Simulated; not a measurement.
## One crystal, many levels of theory: ZrO2 (P4_2/nmc)

What gap does each level of theory give for ZrO2 (P4_2/nmc), and in what time?

Calculated with an electronic-structure code; density functionals, hybrids and G0W0, plane waves, PAW.

## 1. The structure

Symmetry: P4_2/nmc, No. 137, tetragonal system. Conventional cell: a = 3.596 Å, b = 3.596 Å, c = 5.177 Å, α = 90.00°, β = 90.00°, γ = 90.00°. Zr has 8 O at 2.08 to 2.37 Å nearest. Nearest to O lie 4 Zr at 2.08 to 2.37 Å. Farther neighbours and most contacts between anions are not listed.

The cell and positions come from the Crystallography Open Database and are kept as given unless a step says otherwise. This is not the form that ZrO2 usually takes at ambient conditions.

The logs state that the PAW files were generated under PBE.

## 2. PBE on the 6×6×4 mesh

Levels along a band path and on the mesh show where this functional puts the band edges.

This step: DFT, PBE, plane waves, PAW; PAW set soft_1.

input.yaml reads:

```yaml
crystal:
  lattice:
    - [3.5961, 0.0, 0.0]
    - [0.0, 3.5961, 0.0]
    - [0.0, 0.0, 5.177]
  atoms:
    - { symbol: Zr, position: [0.0, 0.0, 0.0] }
    - { symbol: Zr, position: [0.5, 0.5, 0.5] }
    - { symbol: O, position: [0.0, 0.5, 0.203] }
    - { symbol: O, position: [0.0, 0.5, 0.703] }
    - { symbol: O, position: [0.5, 0.0, 0.297] }
    - { symbol: O, position: [0.5, 0.0, 0.797] }
kpoints:
  mp_grid: { grid: [6, 6, 4] }
  band_path:
    path:
      - [[0.0, 0.0, 0.0], [0.0, 0.5, 0.0], [0.5, 0.5, 0.0], [0.0, 0.0, 0.0], [0.0, 0.0, 0.5], [0.0, 0.5, 0.5], [0.5, 0.5, 0.5], [0.0, 0.0, 0.5]]
      - [[0.0, 0.5, 0.0], [0.0, 0.5, 0.5]]
      - [[0.5, 0.5, 0.0], [0.5, 0.5, 0.5]]
    npoints: 10
hamiltonian:
  xc: pbe
  pseudopotentials: { kind: paw, paw: { folder: soft_1 } }
scf:
  occupations: { method: fermi_dirac, width: 0.02 }
  n_extra_bands: 6
output:
  eigenvalues: true
  write_density: true
  write_potential: true
  elf: true
  volumetric_format: npy
```

Run with:

```console
$ dft run input.yaml --threads 4 --pin off --max-ram 138240MiB --backend cuda --events-out ev --progress --plain --runs-dir out --devices 1 --max-vram 26GiB
```

Numbers of over 12 decimals in the logs are rounded to 6 here.

The log of the run:

```text
scf.n_extra_bands = 6 over 24 filled bands (N_el = 48.0): the run solves 30 bands
GPUs: using 1 of 1 available (devices: 1).
Engine: dft, x86_64-unknown-linux-gnu
Pseudopotentials: kind: paw
Pseudopotential: Zr, paw, valence charge 12, recommended cutoff 420 eV (normal), soft_1/Zr.paw
Pseudopotential: O, paw, valence charge 6, recommended cutoff 420 eV (normal), soft_1/O.paw
Functional definition: PBE
  parameter kappa = 0.804
  parameter beta = 0.066725
  exchange = pbe_x(kappa = kappa, mu = beta*pi^2/3)
  correlation = pbe_c(beta = beta)
device memory: the entry about to start is reckoned to put 1.2 GiB on a device that reports 31.2 GiB free (of which the cap on the GPU budget leaves the run 26.0 GiB)
GPU FFT provider: cuFFT
GPU libraries: cuBLAS 13.8.2, cuFFT 12.4.0, cuSOLVER 12.3.4
Crystal: 6 atoms, lattice volume = 66.949 Å³
Basis set: ecut = 420 eV, 1297 PW (Γ)
Bands: 30, of which v1, the nominal top of the filled ones, is band 24 counted from 1 (23 counted from 0)
Symmetry: 16 space group operations
Space group: P42/nmc (ITA 137), of the structure as read, at distance tolerance 4.1e-5 Å
k-points: 30 of 144
Non-local potential: Zr, projectors of the file, l = 0: 3, l = 1: 2, l = 2: 2, l = 3: 1
Non-local potential: O, projectors of the file, l = 0: 2, l = 1: 2, l = 2: 1
PAW form: soft (Blöchl's): semilocal exchange-correlation on the pseudo side does not see the compensation charge
PAW one-centre angular grid: Zr, 590 points (default); XC on 64 Gauss nodes
PAW one-centre angular grid: O, 110 points (default); XC on 64 Gauss nodes
Initial density: superposition of atomic densities (chi_scale 0.1, normalization cell, long waves kept (reshape's long-wave potential 0.00 eV rms))
Initial wavefunctions: pseudopotential atomic-orbital guess
GPU buffer pool allocated for 22500 grid points (all kernels)
GPU transforms: local potential and band sums: pruned to the plane-wave sphere, on 25×25×36
Functional: x = pbe(κ = 0.804, μ = 0.219515), c = pbe(β = 0.066725)
SCF iter   1: F=—  HF=-10648.066579 eV  |F-HF|=—  |Δ(HF+E_count)|=         —  Δρ=5.97e-2  dr2=2.22e0  ethr=3.10e-3  ⟨swp⟩=5.9  Hψ=3722  notcnv=0
preconditioner: auto → Resta (q_TF=auto, 2.581 Å⁻¹)  ε∞=4.2  [insulator: Δε(μ)=4.253 eV  Ē_g=16.939 eV  σ=0.020 eV  W_gap=1.00  n_scr=20 (ndim 8)  ℏωp=30.1 eV  f_vac=0.000  D(μ)=0.00/eV (n_scr^D=0)  ε∞_Penn≈4.2]
SCF iter   2: F=—  HF=-10647.873107 eV  |F-HF|=—  |Δ(HF+E_count)|=   1.93e-1  Δρ=3.41e-2  dr2=5.39e-1  ethr=3.10e-3  ⟨swp⟩=2.3  Hψ=1568  notcnv=0  defer=56
SCF iter   3: F=—  HF=-10647.878331 eV  |F-HF|=—  |Δ(HF+E_count)|=   5.22e-3  Δρ=1.46e-2  dr2=1.74e-1  ethr=1.12e-3  ⟨swp⟩=2.1  Hψ=1323  notcnv=0  defer=60
SCF iter   4: F=—  HF=-10647.869616 eV  |F-HF|=—  |Δ(HF+E_count)|=   8.72e-3  Δρ=3.23e-3  dr2=6.31e-3  ethr=3.62e-4  ⟨swp⟩=2.0  Hψ=1440  notcnv=0  defer=60
SCF iter   5: F=—  HF=-10647.875597 eV  |F-HF|=—  |Δ(HF+E_count)|=   5.98e-3  Δρ=6.39e-4  dr2=2.53e-4  ethr=1.31e-5  ⟨swp⟩=2.0  Hψ=1315  notcnv=0  defer=60
SCF iter   6: F=—  HF=-10647.875883 eV  |F-HF|=—  |Δ(HF+E_count)|=   2.86e-4  Δρ=1.38e-4  dr2=8.98e-6  ethr=5.28e-7  ⟨swp⟩=2.4  Hψ=1446  notcnv=0  defer=60
SCF iter   7: F=—  HF=-10647.875938 eV  |F-HF|=—  |Δ(HF+E_count)|=   5.51e-5  Δρ=1.63e-5  dr2=9.51e-8  ethr=2.08e-10  ⟨swp⟩=7.5  Hψ=3854  notcnv=0
SCF iter   8: F=-10647.875939 eV  HF=-10647.875939 eV  |F-HF|=7.73e-9  |Δ(HF+E_count)|=   4.34e-7  Δρ=2.22e-6  dr2=1.54e-9  ethr=1.98e-10  ⟨swp⟩=1.8  Hψ=2857  notcnv=0
SCF 1 converged in 8 iterations: F = -10647.875939 eV  dr2 = 1.54e-9
[...]
device memory: the entry about to start is reckoned to put 2.5 GiB on a device that reports 31.1 GiB free (of which the cap on the GPU budget leaves the run 26.0 GiB)
NSCF: frozen V_eff on 93 k-points, pencils in batches of 32, up to order 132
SCF converged after 8 iterations
Free energy (F): -10647.875939 eV
Harris-Foulkes:  -10647.875939 eV  (|F-HF|=7.73e-9)
Internal energy: -10647.875939 eV  (E = F + TS)
E sigma→0 (E₀):  -10647.875939 eV
Fermi energy:    13.297099 eV
--- Per-component energies (eV) ---
  E_band       = -138.526484
  E_kinetic    = 1313.153124
  E_local      = -2271.389211  (includes V_loc(G=0)·N_el)
  E_nonlocal   = 353.002097
  E_hartree    = 782.456362
  E_xc         = -600.686844
  E_vxc        = -737.499555  (∫ρ·V_xc dr)
  E_paw        = -6577.544146  (= ΣΔE_a)
  E_vpaw       = -360.708965  (= ΣTr[D̂ρ^β])
  E_aug_tail   = 0.003083  (compensation charges beyond the density's cutoff)
  E_ewald      = -3646.870405
  E_smearing   = -0.000000  (= −TS)
  E_closure    = 0.000000  (closes the sum)
  Σ components = -10647.875939   (vs F -10647.875939, Δ=0.00e0)
--- Band table (eV; the first three rows and the last of 30) ---
  k-point 0: bands = [... 20 lower, 10.7261, 11.1513, 11.1513, 11.1525, 15.2874, 15.8091, 16.3963, 16.5369, ... 2 higher]
  k-point 1: bands = [... 20 lower, 10.4524, 10.4524, 11.1948, 11.1948, 15.4442, 16.0376, 16.3215, 16.4661, ... 2 higher]
  k-point 2: bands = [... 20 lower, 10.7685, 10.7685, 11.2379, 11.2379, 15.8543, 15.8543, 16.4266, 16.4266, ... 2 higher]
  k-point 29: bands = [... 20 lower, 9.8833, 9.8833, 11.2333, 11.2333, 16.4406, 16.4406, 16.8489, 16.8489, ... 2 higher]
```

Run time: 3.4 s. Hardware: 1 × NVIDIA H100 80GB HBM3 (shared by 3 runs) with 4 threads of AMD EPYC 7R13 (Zen 3), shared host; peak memory 0.92 GiB.

This step gave:

- filled bands: 24
- gap: 4.019 eV
- valence top at: k = (0.200, 0.200, 0.000)
- conduction bottom at: Γ
- least direct gap: 4.135 eV

Over mesh and path the gap is 4.019 eV, from k = (0.200, 0.200, 0.000) to k = Γ. The least direct gap found is 4.135 eV, at k = Γ. On the 6×6×4 mesh alone the same run gives 4.034 eV, so that mesh misses an edge of PBE: 4.034 − 4.019 = +0.015 eV.

## 3. PBE+SOC on the 6×6×4 mesh

This run has two-component orbitals with spin-orbit coupling.

This step: DFT, PBE with spin-orbit coupling, plane waves, PAW; PAW set soft_1.

input.yaml, the sections that differ from step 2:

```yaml
kpoints:
  mp_grid: { grid: [6, 6, 4] }
  band_path:
    path:
      - [0.0, 0.0, 0.0]
      - [0.0, 0.5, 0.0]
      - [0.5, 0.5, 0.0]
      - [0.0, 0.0, 0.5]
      - [0.0, 0.5, 0.5]
      - [0.5, 0.5, 0.5]
      - [0.2, 0.2, 0.0]
    npoints: 1
hamiltonian:
  xc: pbe
  pseudopotentials: { kind: paw_fr, paw: { folder: soft_1 } }
scf:
  occupations: { method: fixed }
  n_extra_bands: 12
magnetization:
  noncollinear: true
  spin_orbit: true
# crystal, output: as in step 2
```

The log of the run:

```text
[...]
GPUs: using 1 of 1 available (devices: 1).
[...]
non-collinear run that drives no moment, with spin-orbit: no starting moment large enough to seed its density (crystal.atoms[].spin), no starting occupations that ask for one, no magnetisation constraint and no magnetic field, so the semilocal B_xc is pinned to zero
[...]
GPU FFT provider: cuFFT
GPU libraries: cuBLAS 13.8.2, cuFFT 12.4.0, cuSOLVER 12.3.4
Crystal: 6 atoms, lattice volume = 66.949 Å³
Basis set: ecut = 420 eV, 1297 PW (Γ)
Bands: 60, of which v1, the nominal top of the filled ones, is band 48 counted from 1 (47 counted from 0)
Symmetry: 16 space group operations + 16 with time reversal
[...]
k-points: 30 of 144
Projection manifold: j_resolved (fully-relativistic pseudo-atomic orbitals)
[...]
GPU buffer pool allocated for 22500 grid points (all kernels)
[...]
site 1: m = (+0.0000, +0.0000, +0.0000) μB, |m| = 0.0000 μB  (R = 0.86 Å)
  site 2: m = (+0.0000, +0.0000, +0.0000) μB, |m| = 0.0000 μB  (R = 0.86 Å)
  site 3: m = (+0.0000, +0.0000, +0.0000) μB, |m| = 0.0000 μB  (R = 0.86 Å)
  site 4: m = (+0.0000, +0.0000, +0.0000) μB, |m| = 0.0000 μB  (R = 0.86 Å)
  site 5: m = (+0.0000, +0.0000, +0.0000) μB, |m| = 0.0000 μB  (R = 0.86 Å)
Free energy (F): -10649.590702 eV
[...]
Internal energy: -10649.590702 eV  (E = F + TS)
E sigma→0 (E₀):  -10649.590702 eV
Fermi energy:    11.256694 eV
[...]
--- Band table (eV; the first three rows and the last of 30) ---
  k-point 0: bands = [... 44 lower, 11.1601, 11.1601, 11.1693, 11.1693, 15.2894, 15.2894, 15.8105, 15.8105, ... 8 higher]
  k-point 1: bands = [... 44 lower, 11.1883, 11.1883, 11.2023, 11.2023, 15.4462, 15.4462, 16.0389, 16.0389, ... 8 higher]
  k-point 2: bands = [... 44 lower, 11.2387, 11.2387, 11.2387, 11.2387, 15.8561, 15.8561, 15.8561, 15.8561, ... 8 higher]
  k-point 29: bands = [... 44 lower, 11.2335, 11.2335, 11.2335, 11.2335, 16.4393, 16.4393, 16.4393, 16.4393, ... 8 higher]
[key lines of the parts left out:]
SCF converged after 8 iterations
Magnetization: |M| = 0.0000 μB,  M = (+0.0000, +0.0000, +0.0000) μB
```

Elapsed: 11 s, on 1 × NVIDIA H100 80GB HBM3 (shared by 3 runs) with 4 threads; peak memory 0.96 GiB.

Numbers from this step:

| Property | Result |
| --- | --- |
| gap | 4.018 eV |
| valence top at | k = (0.200, 0.200, 0.000) |
| conduction bottom at | Γ |
| least direct gap | 4.120 eV |

Over mesh and listed points the gap is 4.018 eV, from k = (0.200, 0.200, 0.000) to k = Γ. The least direct gap found is 4.120 eV, at k = Γ. On the 6×6×4 mesh alone the same run gives 4.033 eV, so that mesh misses an edge of PBE+SOC: 4.033 − 4.018 = +0.015 eV. PBE+SOC against PBE: 4.018 − 4.019 = −0.001 eV, with the same mesh, set of files (read in its fully relativistic form for the spin-orbit run) and cutoff, and both edges at the same k points. The spin-orbit run sees mesh and listed points alone, so its gap is an upper bound: the coupling can move an edge off these points, and the change over the zone, its sign included where it is small, is not known.

## 4. HSE06 on the 4×4×4 mesh

HSE06 mixes in a quarter of exact exchange at short range.

This step: DFT, HSE06, plane waves, PAW; PAW set soft_1.

Changes to input.yaml since step 3:

```diff
@@ -13,3 +13,3 @@
 kpoints:
-  mp_grid: { grid: [6, 6, 4] }
+  mp_grid: { grid: [4, 4, 4] }
   band_path:
@@ -25,15 +25,8 @@
 hamiltonian:
-  xc: pbe
-  pseudopotentials: { kind: paw_fr, paw: { folder: soft_1 } }
+  xc: hse06
+  pseudopotentials: { kind: paw, paw: { folder: soft_1 } }
 scf:
   occupations: { method: fixed }
-  n_extra_bands: 12
-magnetization:
-  noncollinear: true
-  spin_orbit: true
+  n_extra_bands: 6
 output:
   eigenvalues: true
-  write_density: true
-  write_potential: true
-  elf: true
-  volumetric_format: npy
```

The log of the run:

```text
[...]
GPUs: using 1 of 1 available (devices: 1).
[...]
davidson cushion auto → on  (no smearing: the cushion is to keep the highest requested band from converging to the state above it; pin scf.eigensolver.cushion to override)
[...]
GPU FFT provider: cuFFT
GPU libraries: cuBLAS 13.8.2, cuFFT 12.4.0, cuSOLVER 12.3.4
Crystal: 6 atoms, lattice volume = 66.949 Å³
Basis set: ecut = 420 eV, 1297 PW (Γ)
[...]
Fermi energy:    10.206437 eV
[...]
--- Band table (eV; the first three rows and the last of 18) ---
  k-point 0: bands = [... 20 lower, 9.6953, 10.0806, 10.1119, 10.1119, 15.8872, 16.3880, 17.0373, 17.2866, ... 2 higher]
  k-point 1: bands = [... 20 lower, 9.3231, 9.3231, 10.1592, 10.1592, 16.0615, 16.6415, 17.0432, 17.1241, ... 2 higher]
  k-point 2: bands = [... 20 lower, 9.6487, 9.6487, 10.2064, 10.2064, 16.5189, 16.5189, 17.0808, 17.0808, ... 2 higher]
  k-point 17: bands = [... 20 lower, 8.7560, 8.7560, 10.2016, 10.2016, 17.1497, 17.1497, 17.5264, 17.5264, ... 2 higher]
[key lines of the parts left out:]
Free energy (F): -10652.233228 eV
```

It took 11 s on 1 × NVIDIA H100 80GB HBM3 (shared by 3 runs) with 4 threads; peak memory 1.3 GiB.

Numbers from this step:

| Quantity | Value |
| --- | --- |
| gap | 5.681 eV |
| valence top at | Z |
| conduction bottom at | Γ |
| least direct gap | 5.775 eV |
| exact-exchange fraction | 0.25 |

Over mesh and listed points the gap is 5.681 eV, from k = (0.000, 0.000, 0.500) to k = Γ. The least direct gap found is 5.775 eV, at k = Γ. HSE06 against PBE: 5.681 − 4.019 = +1.662 eV. The runs also differ in mesh (6×6×4 and 4×4×4), and the valence top lies at another k point, so how much of this comes from the functional alone is not known.

## 5. HSE06+SOC on the 4×4×4 mesh

This step: DFT, HSE06 with spin-orbit coupling, plane waves, PAW; PAW set soft_1.

Changes to input.yaml since step 4:

```diff
@@ -26,6 +26,9 @@
   xc: hse06
-  pseudopotentials: { kind: paw, paw: { folder: soft_1 } }
+  pseudopotentials: { kind: paw_fr, paw: { folder: soft_1 } }
 scf:
   occupations: { method: fixed }
-  n_extra_bands: 6
+  n_extra_bands: 12
+magnetization:
+  noncollinear: true
+  spin_orbit: true
 output:
```

The log of the run:

```text
[...]
GPUs: using 1 of 1 available (devices: 1).
[...]
GPU FFT provider: cuFFT
GPU libraries: cuBLAS 13.8.2, cuFFT 12.4.0, cuSOLVER 12.3.4
Crystal: 6 atoms, lattice volume = 66.949 Å³
Basis set: ecut = 420 eV, 1297 PW (Γ)
Bands: 60, of which v1, the nominal top of the filled ones, is band 48 counted from 1 (47 counted from 0)
Symmetry: 16 space group operations + 16 with time reversal
[...]
--- Band table (eV; the first three rows and the last of 18) ---
  k-point 0: bands = [... 44 lower, 10.1186, 10.1186, 10.1227, 10.1227, 15.8895, 15.8895, 16.3898, 16.3898, ... 8 higher]
  k-point 1: bands = [... 44 lower, 10.1522, 10.1522, 10.1682, 10.1682, 16.0639, 16.0639, 16.6431, 16.6431, ... 8 higher]
  k-point 2: bands = [... 44 lower, 10.2078, 10.2078, 10.2078, 10.2078, 16.5211, 16.5211, 16.5211, 16.5211, ... 8 higher]
  k-point 17: bands = [... 44 lower, 10.2021, 10.2021, 10.2021, 10.2021, 17.1488, 17.1488, 17.1488, 17.1488, ... 8 higher]
[key lines of the parts left out:]
Magnetization: |M| = 0.0000 μB,  M = (+0.0000, +0.0000, +0.0000) μB
Free energy (F): -10650.347594 eV
Fermi energy:    10.207791 eV
```

Run time: 38 s. Hardware: 1 × NVIDIA H100 80GB HBM3 (shared by 3 runs) with 4 threads; peak memory 1.8 GiB; 81 s of CPU time.

This step gave:

| Quantity | Value |
| --- | --- |
| gap | 5.680 eV |
| valence top at | k = (0.200, 0.200, 0.000) |
| conduction bottom at | Γ |
| least direct gap | 5.767 eV |
| exact-exchange fraction | 0.25 |

Over mesh and listed points the gap is 5.680 eV, from k = (0.200, 0.200, 0.000) to k = Γ. The least direct gap found is 5.767 eV, at k = Γ. On the 4×4×4 mesh alone the same run gives 5.682 eV, so that mesh misses an edge of HSE06+SOC: 5.682 − 5.680 = +0.002 eV. HSE06+SOC against HSE06: 5.680 − 5.681 = −0.001 eV. Mesh, set of files and cutoff are the same, but the valence top lies at another k point, so this need not be the shift of one pair of states. The spin-orbit run sees mesh and listed points alone, so its gap is an upper bound: the coupling can move an edge off these points, and the change over the zone, its sign included where it is small, is not known.

## 6. G0W0@PBE, 6×6×4 mesh, 1126 empty bands, screening to 380 eV, hard PAW files

G0W0 replaces the xc potential by a self-energy built once from the orbitals of the start. Levels are corrected in the window of bands that the input names, at points of the mesh.

This step: G0W0 on PBE, plane waves, PAW.

input.yaml reads:

```yaml
crystal:
  lattice:
    - [3.5961, 0.0, 0.0]
    - [0.0, 3.5961, 0.0]
    - [0.0, 0.0, 5.177]
  atoms:
    - { symbol: Zr, position: [0.0, 0.0, 0.0] }
    - { symbol: Zr, position: [0.5, 0.5, 0.5] }
    - { symbol: O, position: [0.0, 0.5, 0.203] }
    - { symbol: O, position: [0.0, 0.5, 0.703] }
    - { symbol: O, position: [0.5, 0.0, 0.297] }
    - { symbol: O, position: [0.5, 0.0, 0.797] }
kpoints:
  mp_grid: { grid: [6, 6, 4] }
hamiltonian:
  xc: pbe
  pseudopotentials: { kind: paw, source: dft }
scf:
  occupations: { method: fixed }
gw:
  n_empty_bands: 1126
  ecut_chi: 380
  qp_bands: [v2, c2]
  qp_kpoints: band_edges
  screening: { model: contour_deformation }
```

The log of the run:

```text
GPUs: using 1 of 1 available (devices: 1).
[...]
GPU FFT provider: cuFFT
GPU libraries: cuBLAS 13.8.2, cuFFT 12.4.0, cuSOLVER 12.3.4
Crystal: 6 atoms, lattice volume = 66.949 Å³
Basis set: ecut = 930 eV, 4265 PW (Γ)
Bands: 30, of which v1, the nominal top of the filled ones, is band 24 counted from 1 (23 counted from 0)
Symmetry: 16 space group operations
[...]
k-points: 30 of 144
[...]
1    26     15.9930   -11.3517    -5.4459   -17.3966  0.7904    16.5959    16.5920  root
[...]
29    23     11.1903   -26.1806     3.8890   -21.2588  0.7549    10.1448    10.1575  root
    29    24     11.1903   -26.1806     3.8890   -21.2588  0.7549    10.1448    10.1575  root
    29    25     16.4009   -11.4214    -6.1155   -18.2799  0.7818    17.1512    17.1439  root
    29    26     16.4009   -11.4214    -6.1155   -18.2799  0.7818    17.1512    17.1439  root
[key lines of the parts left out:]
SCF converged after 8 iterations
Free energy (F): -10649.101812 eV
Fermi energy:    11.213042 eV
```

Elapsed: 6.4 min, on 1 × NVIDIA H100 80GB HBM3 (shared by 3 runs) with 4 threads; peak memory 9.2 GiB.

This step gave:

| Property | Result |
| --- | --- |
| bands summed | 1150 |
| RPA ε∞ on this mesh (eigenvalues) | 4.922, 5.482, 5.482 |
| plane waves in the screening matrix | 1109 |
| G0W0 gap over the corrected points | 5.752 eV |
| k of the valence top | 0.1667, 0.1667, 0 |
| k of the conduction bottom | 0, 0, 0 |
| starting gap on the mesh | 4.027 eV |
| Z at the valence top | 0.7523 |
| Z at the conduction bottom | 0.8023 |
| least direct G0W0 gap over the corrected points | 5.853 eV |

Over 25 of 30 irreducible mesh points the G0W0 gap is 5.752 eV, from k = (0.167, 0.167, 0.000) to k = Γ. The PBE gap of this run on the mesh is 4.027 eV. The two states that bound the G0W0 gap lie that far apart at the start, so the correction of the gap is 5.752 − 4.027 = +1.725 eV.

[end of part 1 of 2]

[Paths, hosts, dates, memory and timing lines, banners, echoed tables and standing remarks are left out of the program output.]

[Logs are printed without paths, hosts, clocks, repeated set-up lines and the standing remarks that a program may print on its own settings, such as how far it seeks lower states.]

[Runs of the session that timed out or met a known fault of the program may be left out.]

[Cells called generated may have been cut or substituted from an entry of the Crystallography Open Database or the Materials Project.]

[Hosts, paths, dates, database ids (printed as entryN), source tags and the programs' standing remarks are cut or masked in the printed files.]

[Where an RPA ε∞ is given, it is that of the G0W0 mesh and is not shown converged in it. Names of k-points follow the symmetry that the program found, which can be lower than the space group named. Band edges on a path are those of the sampled points; other points can move an edge, and change direct to indirect where valleys lie close.]

[Hybrid gaps are those of their k-mesh and are not shown converged in it.]
